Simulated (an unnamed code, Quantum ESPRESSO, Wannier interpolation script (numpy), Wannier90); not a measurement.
# NbRu: spin Hall conductivity from Wannier functions, part 2 of 2

Wanted: a Wannier model of NbRu with spin–orbit coupling and its spin Hall conductivity.

Quantum ESPRESSO and Wannier90; PBE, plane waves, spinors with spin–orbit coupling; Wannier interpolation.

So far. Step 2 (The state with spin–orbit coupling): The run, held to time reversal, converged; its Fermi energy lies at 20.18 eV on this program's zero.

**7. Check of the interpolation**

Level of this step: PBE plane-wave DFT on spinors with spin-orbit coupling, PseudoDojo norm-conserving fully relativistic potentials; Wannier interpolation (Wannier90).

Before any sum the model is held against the path.

Contents of w.win:

```
(the same file with)
geninterp = true
```

On the command line:

```bash
OMP_NUM_THREADS=1 postw90.x w > geninterp.out
```

Output:

```text
[excerpt: banners, tables of k-points and intermediate centres left out]
                                    SYSTEM
                                    ------
                              Lattice Vectors (Ang)
                    a_1     2.328933  -1.637125   0.000000
                    a_2     2.328933   1.637125   0.000000
                    a_3    -0.014487   0.000000   4.237087
                   Unit Cell Volume:      32.30995  (Ang^3)
                        Reciprocal-Space Vectors (Ang^-1)
                    b_1     1.348941  -1.918969   0.004612
                    b_2     1.348941   1.918969   0.004612
                    b_3    -0.000000   0.000000   1.482902
 *----------------------------------------------------------------------------*
 |   Site       Fractional Coordinate          Cartesian Coordinate (Ang)     |
 +----------------------------------------------------------------------------+
 | nb   1   0.00000   0.00000   0.00000   |    0.00000   0.00000   0.00000    |
 | ru   1   0.50000   0.50000   0.50000   |    2.32169   0.00000   2.11854    |
 *----------------------------------------------------------------------------*
 *-------------------------------- POSTW90 -----------------------------------*
 |  Number of Wannier Functions               :                36             |
 |  Number of electrons per state             :                 1             |
 |  Scissor shift applied to conduction bands :             0.000             |
 |  Number of valence bands                   :       not defined             |
 |  Fermi energy (eV)                         :             0.000             |
 |  Output verbosity (1=low, 5=high)          :                 1             |
 |  Timing Level (1=low, 5=high)              :                 1             |
[... cut ...]
 *------------------------Generic Band Interpolation--------------------------*
 |  Compute Properties at given k-points      :                 T             |
 |  Calculate band gradients                  :                 F             |
 |  Write data into a single file             :                 T             |
 *----------------------------------------------------------------------------*
 *---------------------------------- K-MESH ----------------------------------*
 +----------------------------------------------------------------------------+
 |                    Distance to Nearest-Neighbour Shells                    |
 |                    ------------------------------------                    |
 |          Shell             Distance (Ang^-1)          Multiplicity         |
 |          -----             -----------------          ------------         |
 +----------------------------------------------------------------------------+
 | The b-vectors are chosen automatically                                     |
 | The following shells are used:                       1,  2,  3,  4         |
 +----------------------------------------------------------------------------+
 |                        Shell   # Nearest-Neighbours                        |
 |                        -----   --------------------                        |
 |                          1               4                                 |
 |                          2               2                                 |
 |                          3               2                                 |
 |                          4               4                                 |
 +----------------------------------------------------------------------------+
 | Completeness relation is fully satisfied [Eq. (B1), PRB 56, 12847 (1997)]  |
 +----------------------------------------------------------------------------+
 |                  b_k Vectors (Ang^-1) and Weights (Ang^2)                  |
 |                  ----------------------------------------                  |
 |            No.         b_k(x)      b_k(y)      b_k(z)        w_b           |
 |            ---        --------------------------------     --------        |
 +----------------------------------------------------------------------------+
 |                           b_k Directions (Ang^-1)                          |
 |                           -----------------------                          |
 |            No.           x           y           z                         |
 |            ---        --------------------------------                     |
 +----------------------------------------------------------------------------+
 Reading restart information from file w.chk :
 written on   at 22:37:54 ... done
 *---------------------------------------------------------------------------*
 |                      Generic Band Interpolation routines                  |
 *---------------------------------------------------------------------------*
 |                                All done.                                  |
 *---------------------------------------------------------------------------*
 *===========================================================================*
 *===========================================================================*
 All done: postw90 exiting
```

Wannier model against the run's bands. Electronic bands along the path, in eV, zero at the Fermi level; # counts the bands kept:

| point | #9 | #10 | #11 | #12 | #13 | #14 | #15 | #16 |
| --- | --- | --- | --- | --- | --- | --- | --- | --- |
| Γ | -1.63 | -1.63 | -0.60 | -0.60 | -0.23 | -0.23 | 0.71 | 0.71 |
| halfway | -1.74 | -1.74 | -0.73 | -0.73 | -0.63 | -0.63 | -0.37 | -0.37 |
| C | -1.40 | -1.40 | 1.29 | 1.29 | 1.39 | 1.39 | 1.91 | 1.91 |
| halfway | -2.04 | -2.04 | -1.42 | -1.42 | -0.68 | -0.68 | 0.14 | 0.14 |
| C2 | -1.40 | -1.40 | 1.29 | 1.29 | 1.39 | 1.39 | 1.91 | 1.91 |
| halfway | -0.15 | -0.15 | 1.53 | 1.53 | 1.83 | 1.83 | 2.50 | 2.50 |
| Y2 | 1.03 | 1.03 | 1.23 | 1.23 | 1.55 | 1.55 | 2.52 | 2.52 |
| halfway | -2.17 | -2.17 | -1.61 | -1.61 | 0.64 | 0.64 | 1.57 | 1.57 |
| Γ | -1.63 | -1.63 | -0.60 | -0.60 | -0.23 | -0.23 | 0.71 | 0.71 |
| halfway | -2.29 | -2.29 | -1.50 | -1.50 | 0.02 | 0.02 | 0.85 | 0.85 |
| M2 | -1.99 | -1.99 | -1.03 | -1.03 | -0.12 | -0.12 | 1.25 | 1.25 |

The same for DFT:

| point | #9 | #10 | #11 | #12 | #13 | #14 | #15 | #16 |
| --- | --- | --- | --- | --- | --- | --- | --- | --- |
| Γ | -1.63 | -1.63 | -0.60 | -0.60 | -0.23 | -0.23 | 0.71 | 0.71 |
| C | -1.37 | -1.37 | 1.29 | 1.29 | 1.40 | 1.40 | 1.92 | 1.92 |
| C2 | -1.37 | -1.37 | 1.29 | 1.29 | 1.40 | 1.40 | 1.92 | 1.92 |
| Y2 | 1.00 | 1.00 | 1.19 | 1.19 | 1.55 | 1.55 | 2.52 | 2.52 |
| Γ | -1.63 | -1.63 | -0.60 | -0.60 | -0.23 | -0.23 | 0.71 | 0.71 |
| M2 | -1.98 | -1.98 | -1.07 | -1.07 | -0.06 | -0.06 | 1.24 | 1.24 |

This step gave:

| Property | Result |
| --- | --- |
| miss along the path near the Fermi energy, r.m.s. | 0.0174 eV |
| miss along the path near the Fermi energy, largest | 0.0741 eV |

**8. Interpolation on dense meshes**

Now the model is summed over the zone. Several meshes show the convergence; the finer ones use the symmetry of the state to skip equivalent points.

A script takes Wannier90's subspace and gauge as they are, with no iterations of its own, and reads the exact spin matrices. Pairs of states closer than 0.02 eV are damped in the spin and orbital sums (the key broadening serves the optics alone). Meshes are rounded to multiples of the Wannier mesh, and the results are averaged over the point group, which imposes its zeros and equalities. 

Contents of berry.in:

```
seed = w
model = wannier90
reduce_mesh = true
fermi_energy = 20.17937
temperature = 300
threads = 2
electrons = 13
meshes = 15 15 9  30 30 18  50 50 30
outer_window = 12.98 61.29
frozen_window = 12.98 23.18
broadening = 0.1
```

On the command line:

```bash
python berry.py berry.in
```

Output:

```text
Wannier interpolation of Berry-phase quantities

 bands 74, functions 36, k-points 75 (5 5 3), neighbours 12
 states in the outer window: 68 to 72; frozen: 18 to 24
 subspace: Omega_I = 31.4838 A^2 [...]; least singular value of the projections 5.00e-02; [...]; share on the trial orbitals 0.9731
 total spread 53.3858 A^2
   n      centre (A)                     spread (A^2)
   1    0.0000    0.0000    0.0000     2.2941
   2    0.0000    0.0000    0.0000     2.2941
   3    0.0000    0.0000    0.0000     2.2517
   4    0.0000    0.0000    0.0000     2.2517
   5    0.0000    0.0000    0.0000     2.2936
   6    0.0000    0.0000    0.0000     2.2936
[...]
sums are averaged over 8 operations of the point group (4 with time reversal)
 Fermi level of the model for 13 electrons at 300 K: 20.1814 eV (+2 meV from the typed one)
 model ready after 6 s

 anomalous Hall conductivity at the Fermi level (S/cm)
   mesh            T = 0: yz          zx          xy    |  T: yz          zx          xy       seconds   points summed
   15   15    9          0.0         0.0         0.0  |         0.0         0.0         0.0       2.7      2025
   30   30   18          0.0         0.0         0.0  |         0.0         0.0         0.0       6.3      5100
   50   50   30          0.0         0.0         0.0  |         0.0         0.0         0.0      26.6     21150
 mesh 15 15 9: spin Hall z:xy x:yz y:zx     246.8     625.5     -81.2; orbital    3074.0    4566.9    2409.8; Nernst   0.000   0.000   0.000
 mesh 30 30 18: spin Hall z:xy x:yz y:zx     110.1     308.2     -48.6; orbital    3738.9    4727.0    2814.2; Nernst   0.000   0.000   0.000
 mesh 50 50 30: spin Hall z:xy x:yz y:zx     132.3     400.6      -5.7; orbital    3693.4    4635.9    2565.1; Nernst   0.000   0.000   0.000
 largest part removed by the averaging on the shifted mesh 15 15 9 (noise of model and mesh): ahc 0, shc 127, ohc 887

 at the Fermi level, T = 300 K: states below 13.002, density of states 2.613 /eV a cell
[...]
plasma energies xx yy zz (eV):    6.701    6.732    7.045
[...]
spin Hall conductivity ((hbar/e) S/cm); rows current, columns field
   x         0.0       -9.0        0.0
             9.4        0.0      400.6
             0.0     -438.9        0.0
   y         0.9        0.0       13.3
             0.0        1.1        0.0
            -5.7        0.0        0.3
   z         0.0      132.3        0.0
          -147.0        0.0       18.5
             0.0      -15.2        0.0
 orbital (atom-centred) Hall conductivity ((hbar/e) S/cm); rows current, columns field
   x         0.0       40.2        0.0
             9.7        0.0     4635.9
             0.0    -5019.6        0.0
   y        12.9        0.0    -2313.2
             0.0      -15.1        0.0
          2565.1        0.0      -29.5
   z         0.0     3693.4        0.0
         -3155.7        0.0        3.3
             0.0      -66.4        0.0
[...]
done after 41 s
```

Elapsed: 42 s, on 2 threads; peak memory 0.42 GiB.

The model follows the run's bands within 1.5 eV of the Fermi energy to 17 meV r.m.s. and 74 meV at worst, inside the 50 and 400 meV that were set as limits.

On the meshes from coarse to fine the spin Hall component z:xy at 300 K reads 247, 110 and 132 (hbar/e) S/cm. The last step changes it by about 17 %, so the sum is not converged.

T = 300 K, mesh [50, 50, 30]. Table of spin Hall conductivity by shift of the Fermi energy, zero at the neutral filling; values in (hbar/e) S/cm:

| shift of the Fermi energy (eV) | z:xy | x:yz | y:zx |
| --- | --- | --- | --- |
| -1.50 | -196 | -595 | -2.6 |
| -1.40 | -224 | -460 | -146 |
| -1.30 | -320 | -300 | -428 |
| -1.20 | -367 | -268 | -522 |
| -1.10 | -381 | -267 | -424 |
| -1.00 | -311 | -252 | -377 |
| -0.90 | -293 | -162 | -309 |
| -0.80 | -307 | -112 | -281 |
| -0.65 | -226 | -140 | -344 |
| -0.55 | -118 | -127 | -312 |
| -0.45 | 22.9 | -54.7 | -219 |
| -0.35 | 192 | -9.4 | -89.3 |
| -0.25 | 310 | 34.8 | -35.3 |
| -0.15 | 293 | 150 | 8.1 |
| -0.05 | 146 | 326 | 2 |
| 0.00 | 132 | 401 | -5.7 |
| 0.05 | 130 | 416 | -3.6 |
| 0.15 | 48.5 | 310 | 31.9 |
| 0.25 | -37.1 | 200 | 56.6 |
| 0.35 | -241 | 146 | 94.9 |
| 0.45 | -366 | 126 | 128 |
| 0.55 | -350 | 105 | 38.1 |
| 0.65 | -229 | 88.9 | 15.2 |
| 0.80 | -89.9 | 226 | -42.3 |
| 0.90 | -35.9 | 147 | -1.5 |
| 1.00 | -3.3 | 89 | 94.7 |
| 1.10 | 35.7 | 57.6 | 199 |
| 1.20 | 54.4 | 68.6 | 248 |
| 1.30 | 89.2 | 40.6 | 87.6 |
| 1.40 | 125 | 37.3 | -5.1 |
| 1.50 | 53.4 | 78.7 | -97.9 |

**9. Spin Hall conductivity by postw90**

postw90 gives one component by its own formula, as a check of size and sign.

Contents of w.win:

```
(the same file with)
berry = true
berry_task = shc
shc_method = qiao
berry_kmesh = 15 15 9
shc_alpha = 1
shc_beta = 2
shc_gamma = 3
kubo_adpt_smr = false
kubo_smr_fixed_en_width = 0.02
fermi_energy_min = 19.1794
fermi_energy_max = 21.1794
fermi_energy_step = 0.1
```

On the command line:

```bash
OMP_NUM_THREADS=1 mpirun -n 2 postw90.x w > shc.out
```

Output:

```text
[excerpt: banners, tables of k-points and intermediate centres left out]
                                    SYSTEM
                                    ------
                              Lattice Vectors (Ang)
                    a_1     2.328933  -1.637125   0.000000
                    a_2     2.328933   1.637125   0.000000
                    a_3    -0.014487   0.000000   4.237087
                   Unit Cell Volume:      32.30995  (Ang^3)
                        Reciprocal-Space Vectors (Ang^-1)
                    b_1     1.348941  -1.918969   0.004612
                    b_2     1.348941   1.918969   0.004612
                    b_3    -0.000000   0.000000   1.482902
 *----------------------------------------------------------------------------*
 |   Site       Fractional Coordinate          Cartesian Coordinate (Ang)     |
 +----------------------------------------------------------------------------+
 | nb   1   0.00000   0.00000   0.00000   |    0.00000   0.00000   0.00000    |
 | ru   1   0.50000   0.50000   0.50000   |    2.32169   0.00000   2.11854    |
 *----------------------------------------------------------------------------*
 *-------------------------------- POSTW90 -----------------------------------*
 |  Number of Wannier Functions               :                36             |
 |  Number of electrons per state             :                 1             |
 |  Scissor shift applied to conduction bands :             0.000             |
 |  Number of valence bands                   :       not defined             |
 |  Fermi energy     :      21 steps from   19.179 to   21.179 eV             |
 |  Output verbosity (1=low, 5=high)          :                 1             |
 |  Timing Level (1=low, 5=high)              :                 1             |
[... cut ...]
 +----------------------------------------------------------------------------+
 | Completeness relation is fully satisfied [Eq. (B1), PRB 56, 12847 (1997)]  |
 +----------------------------------------------------------------------------+
 |                  b_k Vectors (Ang^-1) and Weights (Ang^2)                  |
 |                  ----------------------------------------                  |
 |            No.         b_k(x)      b_k(y)      b_k(z)        w_b           |
 |            ---        --------------------------------     --------        |
 +----------------------------------------------------------------------------+
 |                           b_k Directions (Ang^-1)                          |
 |                           -----------------------                          |
 |            No.           x           y           z                         |
 |            ---        --------------------------------                     |
 +----------------------------------------------------------------------------+
 Reading restart information from file w.chk :
 written on   at 22:37:54 ... done
 Reading overlaps from w.mmn in get_AA_R
 Reading spin matrices from w.spn in get_SS_R : Created
 Reading spin matrices from w.spn in get_SHC_R : Created
 Reading overlaps from w.mmn in get_SHC_R
 Properties calculated in module  b e r r y
   * Spin Hall Conductivity
     Qiao's SHC (Phys.Rev.B 98.214402)
     Fermi energy scan
 Calculation started
   k-points       wall      diff
 Interpolation grid: 15 15 9
 Using fixed smearing
       fixed smearing width    0.020 eV
 Output data files related to Spin Hall conductivity:
   * w-shc-fermiscan.dat
 All done: postw90 exiting
```

T = 0 K, mesh [15, 15, 9]. The spin Hall conductivity, z:xy by shift of the Fermi energy, zero at the Fermi energy typed for the model:

| shift of the Fermi energy (eV) | spin Hall conductivity, z:xy ((hbar/e) S/cm) |
| --- | --- |
| -1.000 | -376 |
| -0.900 | -324 |
| -0.800 | -268 |
| -0.700 | -321 |
| -0.600 | -189 |
| -0.500 | -239 |
| -0.400 | -103 |
| -0.300 | 42 |
| -0.200 | 412 |
| -0.100 | 168 |
| 0.000 | 163 |
| 0.100 | 74.6 |
| 0.200 | 497 |
| 0.300 | -99.8 |
| 0.400 | -6165 |
| 0.500 | -796 |
| 0.600 | -1099 |
| 0.700 | -1797 |
| 0.800 | -70.2 |
| 0.900 | 4.1 |
| 1.000 | 210 |

The scan is centred on the Fermi energy typed for the model. At zero temperature and on this coarse mesh it is a rough check: at zero shift it gives 163, and the dense sum at 300 K gave 132 for this component.

**10. Outcome**

- spin Hall conductivity z:xy (spin:current,field) at 300 K: 132 (hbar/e) S/cm
- orbital Hall conductivity z:xy at 300 K, atom-centred L of all projected shells: 3693 (hbar/e) S/cm
- Wannier functions: 36, miss along the path 17 meV r.m.s. near the Fermi energy

In words: The spin Hall conductivity z:xy is 132 (hbar/e) S/cm (in doubt, see below). Within ±1.0 eV this spin Hall component is largest in size, about -448, with the Fermi energy shifted by 0.50 eV, and it changes sign in that range; away from zero shift the mesh wasn't checked. The largest component of the tensor is another one, x:zy with -439 on the last mesh and -353 on the one before. In doubt: the spin Hall value (not converged in the mesh; on the coarsest mesh the averaging over the point group removed a part that isn't small against it). Only the intrinsic part is computed; wherever there are carriers, scattering adds side-jump and skew parts of either sign. The cell comes from a database of computed structures and need not be a phase that has been made.

[Logs and program files are shortened in this print: banners, set-up blocks, solver, clock and traceback lines can be left out without a mark of their own.]

[Logs are printed without paths, hosts, clocks, repeated set-up lines and the standing remarks that a program may print on its own settings, such as how far it seeks lower states.]

[Hosts, paths, dates, database ids (printed as entryN), source tags and the programs' standing remarks are cut or masked in the printed files.]

[Where a cell is said to come from a database of computed structures, the database is the Materials Project.]

[Lattice constants of own cells that a recipe calls measured were typed without a cited source.]

[This study's Quantum ESPRESSO runs used version 7.5.]
